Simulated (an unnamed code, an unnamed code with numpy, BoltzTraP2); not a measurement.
# Carriers in BaGaSnH, part 2 of 2

Wanted: the gap, valleys, effective masses and constant-relaxation-time transport of BaGaSnH.

unnamed code; DFT PBEsol, scalar-relativistic, plane waves, PAW.

So far, gap on the ground-state mesh (eV): step 2 (a first look on a coarse mesh) 0.0736; step 3 (relaxing the structure) 0.318; step 4 (tight relaxation) 0.318; step 6 (curvature at the band edges) 0.318.

### 7. Boltzmann transport at constant relaxation time

The bands are interpolated by star functions and summed on a fine mesh. With rigid bands and one relaxation time τ, the Seebeck coefficient is free of τ and the conductivities scale with it.

This step: DFT PBEsol, scalar-relativistic, plane waves, PAW (unnamed code with numpy post-processing).

This step gave:

* hole density-of-states mass at 300 K: 0.433 m_e, all valleys
* electron density-of-states mass at 300 K: 0.0547 m_e, all valleys; rough where light
* gap used: 0.3184 eV

Rigid bands, constant relaxation time; rows that the mesh does not resolve are left out; y agrees with x. Transport, by row, the first 40 of 44 rows:

| T (K) | doping (cm^-3, + holes) | mu - E_VBM (eV) | S x (uV/K) | S z (uV/K) | sigma/tau x (1/(Ω m s)) | sigma/tau z (1/(Ω m s)) | kappa_e/tau x (W/(m K s)) | kappa_e/tau z (W/(m K s)) | S² sigma/tau x (W/(m K² s)) | S² sigma/tau z (W/(m K² s)) | R_H, B along z (cm³/C) | Lorenz number (1e-8 V²/K²) | conductivity mass (m_e) | minority/majority carriers | mean S with tau ~ 1/DOS (uV/K) |
| --- | --- | --- | --- | --- | --- | --- | --- | --- | --- | --- | --- | --- | --- | --- | --- |
| 300 | -1.00e21 | 0.8068 | -35.4 | -65.5 | 1.20e20 | 3.38e19 | 8.46e14 | 2.63e14 | 1.50e11 | 1.45e11 | -0.00444 | 2.39 | 0.31 | 2.00e-16 | -4.4 |
| 300 | -3.00e20 | 0.6615 | -68 | -81.6 | 4.54e19 | 9.03e18 | 3.04e14 | 6.54e13 | 2.10e11 | 6.01e10 | -0.017 | 2.25 | 0.254 | 1.80e-13 | -21.9 |
| 300 | -1.00e20 | 0.5873 | -112.4 | -123.4 | 1.78e19 | 3.25e18 | 1.31e14 | 2.47e13 | 2.25e11 | 4.95e10 | -0.0664 | 2.46 | 0.217 | 9.70e-12 | 78.8 |
| 300 | -3.00e19 | 0.5349 | -129.7 | -139.5 | 7.67e18 | 1.29e18 | 6.94e13 | 1.35e13 | 1.29e11 | 2.50e10 | -0.27 | 3.05 | 0.153 | 2.50e-10 | 61.4 |
| 300 | 1.00e17 | 0.1103 | 588.1 | 583.2 | 1.40e16 | 3.48e15 | 1.39e11 | 3.76e10 | 4.85e9 | 1.18e9 | 62 | 3.34 | 0.269 | 0.001 | 397.6 |
| 300 | 1.00e18 | 0.0499 | 399.3 | 396.1 | 1.38e17 | 3.42e16 | 9.01e11 | 2.39e11 | 2.21e10 | 5.36e9 | 6.43 | 2.19 | 0.272 | 9.90e-6 | 314.1 |
| 300 | 3.00e18 | 0.0196 | 308.8 | 306.8 | 4.09e17 | 1.00e17 | 2.68e12 | 7.07e11 | 3.90e10 | 9.44e9 | 2.14 | 2.2 | 0.276 | 1.00e-6 | 224.6 |
| 300 | 1.00e19 | -0.0176 | 217.9 | 219.3 | 1.30e18 | 3.15e17 | 8.78e12 | 2.29e12 | 6.18e10 | 1.52e10 | 0.642 | 2.27 | 0.29 | 7.30e-8 | 134 |
| 300 | 3.00e19 | -0.0602 | 151.4 | 157.4 | 3.56e18 | 8.65e17 | 2.51e13 | 6.40e12 | 8.17e10 | 2.14e10 | 0.215 | 2.36 | 0.317 | 4.70e-9 | 69.5 |
| 300 | 1.00e20 | -0.1245 | 101.3 | 107.1 | 1.03e19 | 2.62e18 | 7.36e13 | 1.89e13 | 1.06e11 | 3.01e10 | 0.0687 | 2.39 | 0.364 | 1.20e-10 | 34.8 |
| 300 | 3.00e20 | -0.2119 | 64.3 | 68.7 | 2.74e19 | 7.33e18 | 1.91e14 | 5.21e13 | 1.13e11 | 3.45e10 | 0.0239 | 2.33 | 0.408 | 1.30e-12 | 26.6 |
| 300 | 1.00e21 | -0.3645 | 34.8 | 50.2 | 7.37e19 | 2.26e19 | 5.33e14 | 1.77e14 | 8.93e10 | 5.69e10 | 0.00687 | 2.44 | 0.497 | 1.10e-15 | -0.4 |
| 600 | -1.00e21 | 0.7923 | -68.3 | -118.2 | 1.13e20 | 3.62e19 | 1.46e15 | 5.46e14 | 5.29e11 | 5.05e11 | -0.00463 | 2.2 | 0.322 | 6.80e-9 | -13.2 |
| 600 | -3.00e20 | 0.6419 | -124.8 | -162.3 | 4.26e19 | 9.55e18 | 5.33e14 | 1.60e14 | 6.64e11 | 2.51e11 | -0.0177 | 2.16 | 0.267 | 4.10e-7 | 24.2 |
| 600 | -1.00e20 | 0.5512 | -181 | -211.6 | 1.66e19 | 3.34e18 | 2.34e14 | 6.21e13 | 5.45e11 | 1.50e11 | -0.0685 | 2.41 | 0.231 | 7.20e-6 | 43.5 |
| 600 | -3.00e19 | 0.4726 | -227 | -245.9 | 6.18e18 | 1.20e18 | 1.14e14 | 2.92e13 | 3.18e11 | 7.26e10 | -0.285 | 3.16 | 0.187 | 1.10e-4 | -12.6 |
| 600 | -1.00e19 | 0.4064 | -259.7 | -261.2 | 2.55e18 | 5.10e17 | 5.75e13 | 1.48e13 | 1.72e11 | 3.48e10 | -0.927 | 3.85 | 0.151 | 0.0012 | -73.7 |
| 600 | -3.00e18 | 0.3374 | -307.2 | -291.7 | 9.28e17 | 1.97e17 | 2.56e13 | 6.62e12 | 8.76e10 | 1.68e10 | -3.03 | 4.69 | 0.125 | 0.015 | -144.6 |
| 600 | -1.00e18 | 0.2825 | -336.4 | -310.2 | 3.84e17 | 8.52e16 | 1.88e13 | 4.76e12 | 4.35e10 | 8.19e9 | -7.53 | 8.25 | - | 0.11 | -213.4 |
| 600 | -1.00e17 | 0.2323 | -233.3 | -190.3 | 1.87e17 | 4.30e16 | 2.49e13 | 6.11e12 | 1.02e10 | 1.56e9 | -12.6 | 22.3 | - | 0.77 | -278 |
| 600 | 1.00e17 | 0.2189 | -153.9 | -106.2 | 1.65e17 | 3.85e16 | 2.72e13 | 6.58e12 | 3.91e9 | 4.34e8 | -12.1 | 27.6 | - | 0.77 | -291.5 |
| 600 | 1.00e18 | 0.1699 | 234.7 | 273.2 | 1.69e17 | 4.18e16 | 2.61e13 | 6.07e12 | 9.33e9 | 3.12e9 | -1.91 | 25.5 | - | 0.12 | -279.4 |
| 600 | 3.00e18 | 0.118 | 391.1 | 408.1 | 3.47e17 | 8.78e16 | 1.61e13 | 3.91e12 | 5.30e10 | 1.46e10 | 1.58 | 7.72 | 0.33 | 0.016 | -43 |
| 600 | 1.00e19 | 0.0539 | 340.7 | 352.6 | 1.07e18 | 2.74e17 | 1.80e13 | 4.99e12 | 1.25e11 | 3.40e10 | 0.666 | 2.82 | 0.35 | 0.0014 | 179.1 |
| 600 | 3.00e19 | -0.0098 | 260.4 | 272.7 | 3.10e18 | 7.97e17 | 4.26e13 | 1.24e13 | 2.10e11 | 5.92e10 | 0.23 | 2.33 | 0.363 | 1.40e-4 | 150.6 |
| 600 | 1.00e20 | -0.0922 | 180.8 | 194 | 9.58e18 | 2.53e18 | 1.27e14 | 3.85e13 | 3.13e11 | 9.53e10 | 0.0703 | 2.25 | 0.39 | 8.50e-6 | 88.1 |
| 600 | 3.00e20 | -0.1914 | 120.7 | 137.2 | 2.59e19 | 7.21e18 | 3.40e14 | 1.13e14 | 3.77e11 | 1.36e11 | 0.0238 | 2.24 | 0.43 | 4.20e-7 | 49.5 |
| 600 | 1.00e21 | -0.3464 | 70.9 | 103.7 | 6.97e19 | 2.32e19 | 9.47e14 | 3.74e14 | 3.51e11 | 2.49e11 | 0.0074 | 2.32 | 0.52 | 6.20e-9 | 8 |
| 900 | -1.00e21 | 0.7704 | -98.2 | -156.1 | 1.06e20 | 3.80e19 | 1.86e15 | 7.74e14 | 1.02e12 | 9.27e11 | -0.00485 | 2.01 | 0.34 | 3.70e-6 | -13.7 |
| 900 | -3.00e20 | 0.6067 | -167.4 | -225.3 | 3.89e19 | 1.04e19 | 6.83e14 | 2.53e14 | 1.09e12 | 5.26e11 | -0.0188 | 2.04 | 0.287 | 1.00e-4 | 14.3 |
| 900 | -1.00e20 | 0.4957 | -234.1 | -288 | 1.48e19 | 3.53e18 | 2.98e14 | 1.03e14 | 8.09e11 | 2.93e11 | -0.0694 | 2.35 | 0.256 | 0.0013 | -14.3 |
| 900 | -3.00e19 | 0.392 | -298.1 | -343.1 | 5.11e18 | 1.17e18 | 1.57e14 | 5.24e13 | 4.54e11 | 1.38e11 | -0.268 | 3.57 | 0.226 | 0.016 | -83.9 |
| 900 | -1.00e19 | 0.3113 | -315 | -340.1 | 2.16e18 | 4.99e17 | 1.54e14 | 4.98e13 | 2.15e11 | 5.77e10 | -0.69 | 8.25 | - | 0.12 | -148.1 |
| 900 | -3.00e18 | 0.2571 | -237.8 | -230.7 | 1.32e18 | 3.14e17 | 2.01e14 | 6.23e13 | 7.47e10 | 1.67e10 | -0.963 | 17.5 | - | 0.48 | -193.7 |
| 900 | -1.00e18 | 0.2381 | -176.3 | -154.7 | 1.17e18 | 2.83e17 | 2.20e14 | 6.67e13 | 3.64e10 | 6.77e9 | -0.931 | 21.4 | - | 0.78 | -204.5 |
| 900 | -1.00e17 | 0.2293 | -141.5 | -113.4 | 1.12e18 | 2.74e17 | 2.27e14 | 6.82e13 | 2.24e10 | 3.52e9 | -0.879 | 23 | - | 0.98 | -208.4 |
| 900 | 1.00e17 | 0.2273 | -133.2 | -103.7 | 1.11e18 | 2.72e17 | 2.28e14 | 6.85e13 | 1.97e10 | 2.93e9 | -0.864 | 23.4 | - | 0.98 | -209 |
| 900 | 1.00e18 | 0.2186 | -94.2 | -59 | 1.08e18 | 2.67e17 | 2.33e14 | 6.94e13 | 9.59e9 | 9.30e8 | -0.782 | 24.5 | - | 0.78 | -210.7 |
| 900 | 3.00e18 | 0.1996 | -3.2 | 41.1 | 1.05e18 | 2.66e17 | 2.38e14 | 6.91e13 | 11000000 | 4.49e8 | -0.54 | 25.5 | - | 0.48 | -208.5 |
| 900 | 1.00e19 | 0.1459 | 218.7 | 263.1 | 1.30e18 | 3.48e17 | 1.99e14 | 5.58e13 | 6.22e10 | 2.41e10 | 0.113 | 17.1 | - | 0.12 | -135.3 |

Mean of the diagonal. Seebeck coefficient against p-type doping:

| p-type doping (cm^-3) | 300 K (μV/K) | 600 K (μV/K) | 900 K (μV/K) |
| --- | --- | --- | --- |
| 1.0e17 | 586 | -138 | -123 |
| 1.0e18 | 398 | 248 | -82.5 |
| 3.0e18 | 308 | 397 | 11.5 |
| 1.0e19 | 218 | 345 | 234 |
| 3.0e19 | 153 | 264 | 311 |
| 1.0e20 | 103 | 185 | 249 |
| 3.0e20 | 65.7 | 126 | 179 |
| 1.0e21 | 40 | 81.9 | 119 |

The density of states has structure finer than the step of the table below, so its rows give means over 0.1 eV, whole bins alone (the curve runs from -1.5 to 1.8 eV). Peaks (eV: height): -0.82: 8.48, 1.56: 2.74.

The density of states by energy, zero at the valence-band maximum; means over each step:

| energy (eV) | density of states (states/eV/cell) |
| --- | --- |
| -1.4 | 1.24 |
| -1.3 | 1.21 |
| -1.2 | 1.62 |
| -1.1 | 2.38 |
| -1.0 | 3.19 |
| -0.9 | 4.29 |
| -0.8 | 5.81 |
| -0.7 | 2.98 |
| -0.6 | 2.00 |
| -0.5 | 1.30 |
| -0.4 | 0.729 |
| -0.3 | 0.431 |
| -0.2 | 0.263 |
| -0.1 | 0.105 |
| 0.0 | 0.0127 |
| 0.1 | 0 |
| 0.2 | 0 |
| 0.3 | 4.0e-4 |
| 0.4 | 0.00285 |
| 0.5 | 0.0142 |
| 0.6 | 0.211 |
| 0.7 | 0.366 |
| 0.8 | 0.608 |
| 0.9 | 0.919 |
| 1.0 | 1.12 |
| 1.1 | 1.25 |
| 1.2 | 1.45 |
| 1.3 | 1.76 |
| 1.4 | 2.17 |
| 1.5 | 2.46 |
| 1.6 | 2.38 |
| 1.7 | 2.21 |

The hot, lightly doped rows show conduction by both carriers. Its onset is set by the gap, which a semilocal level does not get right.

Settings: bands on 18×18×12 points, 2232 star functions (5 a point), sums on 90×90×70; no shift of the gap.

The thermal density-of-states mass of electrons, 0.055 mₑ, differs from 0.035 mₑ from the curvature and the valley count: the sum on the mesh is rough for so light a band.

### 8. The same bands in BoltzTraP2

BoltzTraP2 reads the same dense bands, as an independent check.

This step: DFT PBEsol, scalar-relativistic, plane waves, PAW; rigid bands, constant relaxation time (BoltzTraP2 26.3.1).

The run is started by

```sh
btp2 -vv -n 2 interpolate -m 5 -e -0.1 -E 0.1 boltztrap.boltztrap
btp2 -vv -n 2 integrate interpolation.bt2 300:1000:300
```

Wall time 4.2 s (2 threads of AMD EPYC 9R45, shared host); peak memory 0.79 GiB; 3.8 s of CPU time.

Resolved: 1.6 or more steps of the interpolation mesh to the thermal or Fermi wavevector, and some 400 points in the thermal shell; interpolated between the rows of .condtens and .halltens to the stated doping; y agrees with x. Transport, by row:

| T (K) | doping (cm^-3, + holes) | mu - E_VBM (eV) | S x (uV/K) | S z (uV/K) | sigma/tau x (1/(Ω m s)) | sigma/tau z (1/(Ω m s)) | kappa_e/tau x (W/(m K s)) | kappa_e/tau z (W/(m K s)) | R_H xyz, B along z (cm³/C) | resolved by the mesh |
| --- | --- | --- | --- | --- | --- | --- | --- | --- | --- | --- |
| 300 | -1.00e21 | 0.8067 | -33.8 | -65.3 | 1.18e20 | 3.34e19 | 8.50e14 | 2.68e14 | -0.00434 | no |
| 300 | -3.00e20 | 0.662 | -84.5 | -81.6 | 4.50e19 | 9.05e18 | 2.84e14 | 6.58e13 | -0.0176 | no |
| 300 | -1.00e20 | 0.5876 | -119.8 | -118.2 | 1.59e19 | 3.33e18 | 1.27e14 | 2.56e13 | -0.0551 | no |
| 300 | -3.00e19 | 0.5337 | -91 | -126.6 | 7.06e18 | 1.36e18 | 8.94e13 | 1.41e13 | -0.29 | no |
| 300 | -1.00e19 | 0.4871 | -56.4 | -119.3 | 5.50e18 | 7.05e17 | 4.10e13 | 7.00e12 | -0.588 | no |
| 300 | -1.00e18 | 0.3746 | -349.5 | -117.3 | 3.56e17 | 1.42e17 | 8.38e11 | 1.39e12 | -10.4 | no |
| 300 | 1.00e18 | 0.0508 | 405 | 394.1 | 1.30e17 | 3.27e16 | 7.83e11 | 2.58e11 | 6.75 | no |
| 300 | 1.00e19 | -0.0178 | 212.9 | 226.7 | 1.28e18 | 3.06e17 | 8.91e12 | 2.22e12 | 0.638 | no |
| 300 | 3.00e19 | -0.0607 | 153.7 | 159.4 | 3.44e18 | 8.80e17 | 2.53e13 | 6.16e12 | 0.205 | no |
| 300 | 1.00e20 | -0.1248 | 99.2 | 105.9 | 9.95e18 | 2.62e18 | 7.75e13 | 1.93e13 | 0.06 | no |
| 300 | 3.00e20 | -0.2122 | 70.6 | 69.9 | 2.96e19 | 7.29e18 | 1.77e14 | 5.27e13 | 0.0258 | no |
| 300 | 1.00e21 | -0.3645 | 39.3 | 50.3 | 7.09e19 | 2.29e19 | 5.26e14 | 1.75e14 | 0.00515 | no |
| 600 | -1.00e21 | 0.7923 | -66.8 | -118.6 | 1.13e20 | 3.61e19 | 1.48e15 | 5.47e14 | -0.00464 | no |
| 600 | -3.00e20 | 0.6421 | -129.5 | -161.7 | 4.23e19 | 9.56e18 | 5.12e14 | 1.62e14 | -0.0174 | no |
| 600 | -1.00e20 | 0.5512 | -179.4 | -208.7 | 1.62e19 | 3.38e18 | 2.56e14 | 6.31e13 | -0.0678 | no |
| 600 | -3.00e19 | 0.4725 | -204.7 | -247.9 | 6.61e18 | 1.21e18 | 1.28e14 | 2.81e13 | -0.289 | no |
| 600 | -1.00e19 | 0.4069 | -254.6 | -272.4 | 2.80e18 | 4.99e17 | 5.12e13 | 1.42e13 | -0.87 | no |
| 600 | -1.00e18 | 0.2828 | -385.3 | -295.3 | 3.42e17 | 8.70e16 | 1.60e13 | 5.05e12 | -7.52 | no |
| 600 | 1.00e18 | 0.1699 | 256.9 | 264.3 | 1.59e17 | 4.27e16 | 2.51e13 | 6.14e12 | -0.658 | no |
| 600 | 1.00e19 | 0.0538 | 343.6 | 353.4 | 1.06e18 | 2.73e17 | 1.77e13 | 4.99e12 | 0.65 | yes |
| 600 | 3.00e19 | -0.01 | 263.2 | 273.2 | 3.06e18 | 7.98e17 | 4.26e13 | 1.24e13 | 0.221 | yes |
| 600 | 1.00e20 | -0.0925 | 184.2 | 193.9 | 9.56e18 | 2.54e18 | 1.26e14 | 3.88e13 | 0.0682 | no |
| 600 | 3.00e20 | -0.1915 | 120.3 | 137.7 | 2.65e19 | 7.22e18 | 3.29e14 | 1.13e14 | 0.0251 | no |
| 600 | 1.00e21 | -0.3463 | 70.8 | 103 | 6.85e19 | 2.32e19 | 9.66e14 | 3.74e14 | 0.00698 | yes |
| 900 | -1.00e21 | 0.7704 | -97.8 | -156.3 | 1.05e20 | 3.81e19 | 1.87e15 | 7.74e14 | -0.00487 | yes |
| 900 | -3.00e20 | 0.6067 | -168.7 | -224.9 | 3.87e19 | 1.04e19 | 6.80e14 | 2.55e14 | -0.0185 | no |
| 900 | -1.00e20 | 0.4957 | -231 | -287.3 | 1.48e19 | 3.54e18 | 3.13e14 | 1.03e14 | -0.0704 | no |
| 900 | -3.00e19 | 0.3921 | -293.5 | -344.5 | 5.22e18 | 1.17e18 | 1.58e14 | 5.18e13 | -0.271 | yes |
| 900 | -1.00e19 | 0.3114 | -317.3 | -341.2 | 2.19e18 | 4.98e17 | 1.51e14 | 4.98e13 | -0.681 | no |
| 900 | -1.00e18 | 0.2399 | -186.5 | -160.9 | 1.18e18 | 2.86e17 | 2.17e14 | 6.64e13 | -0.902 | no |
| 900 | 1.00e18 | 0.2173 | -91.1 | -51.5 | 1.07e18 | 2.68e17 | 2.34e14 | 6.94e13 | -0.725 | no |
| 900 | 1.00e19 | 0.1457 | 219.9 | 262.7 | 1.29e18 | 3.49e17 | 1.99e14 | 5.57e13 | 0.119 | yes |
| 900 | 3.00e19 | 0.0656 | 301.9 | 331.7 | 2.81e18 | 7.85e17 | 1.29e14 | 3.94e13 | 0.201 | yes |
| 900 | 1.00e20 | -0.0394 | 240.1 | 268.3 | 8.58e18 | 2.46e18 | 1.79e14 | 6.49e13 | 0.0725 | yes |
| 900 | 3.00e20 | -0.1539 | 167.9 | 201.2 | 2.36e19 | 7.12e18 | 4.37e14 | 1.69e14 | 0.0257 | yes |
| 900 | 1.00e21 | -0.316 | 105.1 | 144.6 | 6.32e19 | 2.30e19 | 1.22e15 | 4.87e14 | 0.00796 | yes |

Where its mesh resolves the carriers it lies within 3 µV/K of the own sums, in the mean over directions.

### 9. What came out

| Property | Result |
| --- | --- |
| gap | 0.318 eV, direct |
| valence-band maximum | A |
| conduction-band minimum | A |
| electron masses (mₑ) | 0.0186, 0.0186, 0.128 |
| hole masses along [100], from the top branch down (mₑ) | 0.193, 0.0208, 0.0724 |
| hole masses along [001], from the top branch down (mₑ) | 0.58, 0.58, 0.132 |
| Seebeck coefficient at 300 K, p-type 1e19 cm⁻³ (x, y, z) | 218, 218, 219 µV/K |

**Reading.** BaGaSnH has a direct gap of 0.32 eV at this level, from A to A, with conductivity masses of 0.026 mₑ (from the curvature) for electrons and 0.27 mₑ (thermal average) for holes. The conduction valley is strongly anisotropic: its heaviest mass is 6.9 times its lightest. It turns non-parabolic quickly (3.1 per eV), so the mass rises with filling. A second conduction valley lies only 0.228 eV higher and fills at high doping or temperature. The valence top is 2-fold degenerate, so holes have several branches whose masses depend on direction. At 1e20 cm⁻³ and 300 K the power factor over τ is larger for electrons, by a factor of 2.1; equal relaxation times are assumed, which favours heavy bands. At low doping and high temperature, carriers excited across this gap cut the Seebeck coefficient and raise the Lorenz number. BoltzTraP2 and the finer own interpolation differ by 1 µV/K in the median over 10 shared points, 3 at most. At 300 K and 1e18 cm⁻³ the holes give a Lorenz number of 2.19e-8 V²/K², against 1.86e-8 for one parabolic band: non-parabolic or further bands raise it, and so does an edge that the interpolation resolves poorly, so the value is rough. The order of the valleys is fragile: by their volume potentials in PBEsol the M valley drops below the A valley at a volume change of about -4.7 %. Semilocal functionals usually give gaps that are too small, and light masses that are too light along with them. Spin–orbit coupling is left out, which can shift and split bands of the heavier elements.

[Launcher and loader lines and one remark on files are left out of these logs.]

[Logs are printed without paths, hosts, clocks, repeated set-up lines and the standing remarks that a program may print on its own settings, such as how far it seeks lower states.]

[Hosts, paths, dates, database ids (printed as entryN), source tags and the programs' standing remarks are cut or masked in the printed files.]
